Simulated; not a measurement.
# Al2O3 (R-3c): Al_i (8-fold void), q = +2, part 3 of 3

How does the lattice of Al2O3 (R-3c) respond to Al_i (8-fold void) at charge +2, and which states lie at the filling edge? The model is a cell of 80 host atoms with 1 Al put in.

Plane-wave PAW DFT, PBEsol; relaxation and single points of a defect supercell at fixed charge in a uniform background.

So far: Starting point; Relaxation, PBEsol; Single point.

## 4. One more run at this charge

Level of this step: plane-wave PAW DFT, PBEsol; relaxation of a defect supercell at fixed charge, one choice changed.

The first relaxation is repeated from another random start, with a change in its input.

The input, qp2_M1.try2/input.yaml:

```yaml
crystal:
  lattice:
    - [2.38693371, 1.37809682, 4.33826903]
    - [-2.38693371, 1.37809682, 4.33826903]
    - [0.0, -2.75619364, 4.33826903]
  atoms:
    - { symbol: Al, position: [0.64792089, 0.64792089, 0.64792089] }
    - { symbol: Al, position: [0.85207911, 0.85207911, 0.85207911] }
    - { symbol: Al, position: [0.14792089, 0.14792089, 0.14792089] }
    - { symbol: Al, position: [0.35207911, 0.35207911, 0.35207911] }
    - { symbol: O, position: [0.44414023, 0.05585977, 0.75] }
    - { symbol: O, position: [0.94414023, 0.25, 0.55585977] }
    - { symbol: O, position: [0.05585977, 0.75, 0.44414023] }
    - { symbol: O, position: [0.75, 0.44414023, 0.05585977] }
    - { symbol: O, position: [0.25, 0.55585977, 0.94414023] }
    - { symbol: O, position: [0.55585977, 0.94414023, 0.25] }
  supercell: [2, 2, 2]
  defects:
    - { interstitial: { symbol: Al, position: [0.494839, 0.495925, 0.009237] } }
total_charge: 2
basis:
  ecutwfc: 420
  xc_grid: 2
hamiltonian:
  xc: pbesol
kpoints:
  mp_grid: { grid: [1, 1, 1] }
magnetization:
  spin_polarized: true
  initial_magnetization: 1
  spin_locking: { lock_magnetization: hard }
scf:
  occupations: { method: fixed }
  max_iter: 60
output:
  forces: true
  charged_corrections:
    epsilon: [3.3, 3.3, 3.26]
    static_epsilon: [9.72, 9.72, 11.81]
    defect_position: [0.494839, 0.495925, 0.009237]
relax:
  f_tol: 0.2
  max_steps: 40
  random_displacement: { amplitude: 0.05, seed: 1918 }
```

Started as:

```
$ dft run input.yaml --threads 4 --pin off --max-ram 6594MiB --backend cpu --events-out ev --progress --plain --runs-dir out
```

Numbers of over 12 decimals in the logs are rounded to 6 here.

The log of the run:

```text
[...]
Crystal: 81 atoms, lattice volume = 684.980 Å³
Basis set: ecut = 420 eV, 13367 PW (Γ), exchange–correlation on 144×144×144 points (8 copies of the dense FFT grid, shifted against one another)
Bands: 274, of which v1, the nominal top of the filled ones, is band 193 counted from 1 (192 counted from 0)
Symmetry: 1 space group operations
k-points: 1
[...]
Starting moments: Σ|m| = 1 μB on 81 of 81 sites
[...]
SCF iter   1: F=—  HF=-44395.147230 eV  |F-HF|=—  |Δ(HF+E_count)|=         —  Δρ=6.27e-2 (↑6.25e-2 ↓6.27e-2)  dr2=1.04e2  dr2_m=1.28e-1  M=1.000 μB ∫|m|=1.006 μB  β_m=0.30  ethr=3.10e-3  ⟨swp⟩=5.0  Hψ=1690  notcnv=0  defer=158
[...]
SCF iter   9: F=-44363.370213 eV  HF=-44363.370214 eV  |F-HF|=3.08e-7  |Δ(HF+E_count)|=   1.55e-6  Δρ=8.93e-6 (↑8.93e-6 ↓7.86e-6)  dr2=1.81e-6  dr2_m=2.24e-8  M=1.000 μB ∫|m|=1.048 μB  ethr=7.92e-9  ⟨swp⟩=2.5  Hψ=942  notcnv=0
SCF 1 converged in 9 iterations: F = -44363.370213 eV  dr2 = 1.81e-6
[...]
relax step   1: F+E_penalty+E_count = -44363.37021323 eV  Δ(F+E_penalty+E_count) = +0.000e0 eV  max|allowed force component| = 1.602e1 eV/Å  Δτ_max = 0.0000 Å  (9 SCF iters, dr2 threshold 1.00e-4 eV, accepted)
[...]
relax step   2: F+E_penalty+E_count = -44368.84261465 eV  Δ(F+E_penalty+E_count) = -5.472e0 eV  max|allowed force component| = 7.590e0 eV/Å  Δτ_max = 0.1912 Å  (6 SCF iters, dr2 threshold 1.00e-4 eV, accepted)
[...]
[... 1 atom left out ...]
  atom  12  Al     0.00065445     0.00168375     0.17216694
  [... 15 atoms left out ...]
  atom  28  O     -0.10385538    -0.02530676    -0.02317042
  [... 7 atoms left out ...]
  atom  36  O     -0.06668274     0.08499354     0.03136121
  [... 10 atoms left out ...]
  atom  47  O      0.06787175    -0.07774130    -0.01903665
  [... 11 atoms left out ...]
  atom  59  O      0.11452692     0.02917015     0.03391269
  [... 3 atoms left out ...]
  atom  63  Al     0.00172283    -0.00135554    -0.17177831
  [... 11 atoms left out ...]
  atom  75  O      0.02331856     0.09071016    -0.02469423
  [... 5 atoms left out ...]
  atom  81  Al    -0.00160914     0.00343951    -0.00074253
  max |Σ_I F_I| component: 2.29e-6 eV/Å
[...]
--- Band table (eV) ---
[...]
--- Relaxed structure (5 steps of the walk, 5 accepted, 0 SCFs on fresh bases) ---
  F+E_penalty+E_count = -44372.12201621 eV   max|allowed force component| = 1.722e-1 eV/Å
  atoms:
    - { symbol: Al, position: [0.317983, 0.318471, 0.331897] }
    - { symbol: Al, position: [0.424419, 0.427604, 0.427663] }
[...]
- { symbol: O, position: [0.296235, 0.464628, 0.114196] }
    [... 1 atom left out ...]
    - { symbol: Al, position: [0.410286, 0.410765, 0.909866] }
[...]
- { symbol: O, position: [0.385155, 0.704110, 0.034963] }
[...]
- { symbol: O, position: [0.464202, 0.615137, 0.795625] }
[...]
- { symbol: O, position: [0.535622, 0.385466, 0.203137] }
    [... 11 atoms left out ...]
    - { symbol: O, position: [0.614688, 0.296544, 0.963726] }
    [... 3 atoms left out ...]
    - { symbol: Al, position: [0.589458, 0.589945, 0.088956] }
    [... 11 atoms left out ...]
    - { symbol: O, position: [0.703865, 0.535918, 0.884443] }
    [... 5 atoms left out ...]
    - { symbol: Al, position: [0.499992, 0.500275, -0.000642] }
[key lines of the parts left out:]
SCF converged after 4 iterations
Magnetization: 1.0000 μB (193.0000 up, 192.0000 down)
Free energy (F): -44372.122016 eV
Fermi energy:    13.605180 (↑ 13.605180, ↓ 7.768783) eV
```

It took 46 s on 4 threads of Arm Neoverse V2, shared host; peak memory 1.4 GiB; 3 min of CPU time.

The run converged with other settings, drawn as a test and not checked for convergence; the results below rest on the first set.

What was changed: loose forces.

Its energy stands 0.005 eV above that of the sound run.

From the caveats of place-levels on the PBEsol run of this state at a 2×2×2 shifted mesh, each cut to its opening words:

- charge +2 (1 μB): how wide its charge is, is not read beside other atoms or cores, and a band state would take no correction
- charge +2 (1 μB): its displacements don't fall off away from the defect: farther atoms stand 0.03 Å off the host's places
- charge +2 (1 μB): its moments are held at its close (magnetization.spin_locking), by a field of 0.419 eV a Bohr magneton, and its energy and levels are of the state that this [...]

## 5. Results

| Quantity | Value |
| --- | --- |
| charge | +2 |
| total moment | 1.00 μB, locked in the input |
| energy gained in the first finished relaxation of this state as set up | 8.65 eV, from the start as set up |
| largest displacement from the places given at the start | 0.40 Å |
| neighbours of Al81 | O 1.87, O 1.87, O 1.87, O 1.87, O 1.87, O 1.87 Å |
| states at the filling edge | highest filled above lowest empty |

At charge +2 the cell relaxes by 8.65 eV from its start (a figure that depends in part on that start) in its first finished relaxation; after the last one (PBEsol) atoms stand up to 0.40 Å from the places given at the start. place-levels (PBEsol) holds charge +2 at 1 μB, and puts (+3/+2) at 5.85 eV (no change of the lowest state) and (+2/+1) at 6.04 eV (with band filling) (no change of the lowest state) above the valence top, with a gap of 6.03 eV. The energy fell by 8.653 eV from the randomly displaced start; against the sites as typed, Al12 ends farthest off, by 0.40 Å, once the mean shift is taken out. Under PBEsol at a 2×2×2 shifted mesh, the highest filled level lies above the lowest empty one, over k-points or spin channels, under a smearing of 0.01 eV. Under PBEsol the spin or a carrier reads as spread out; as far as it is, those hyperfine couplings shrink as the cell grows and aren't those of a centre alone. What this leaves open: PBEsol makes the gap too small and tends to spread out bound carriers; force components of up to 0.12 eV/Å remain in a run at the final settings.

[Logs are printed without paths, hosts, clocks, repeated set-up lines and the standing remarks that a program may print on its own settings, such as how far it seeks lower states.]

[Hosts, paths, dates, database ids (printed as entryN), source tags and the programs' standing remarks are cut or masked in the printed files.]

[A defect's name tells the site on which it was built; relaxed atoms can leave that site.]

[For some hosts the program warned that the k-mesh of the response run may be too coarse for force constants and the static dielectric constant; such warnings are not shown here.]
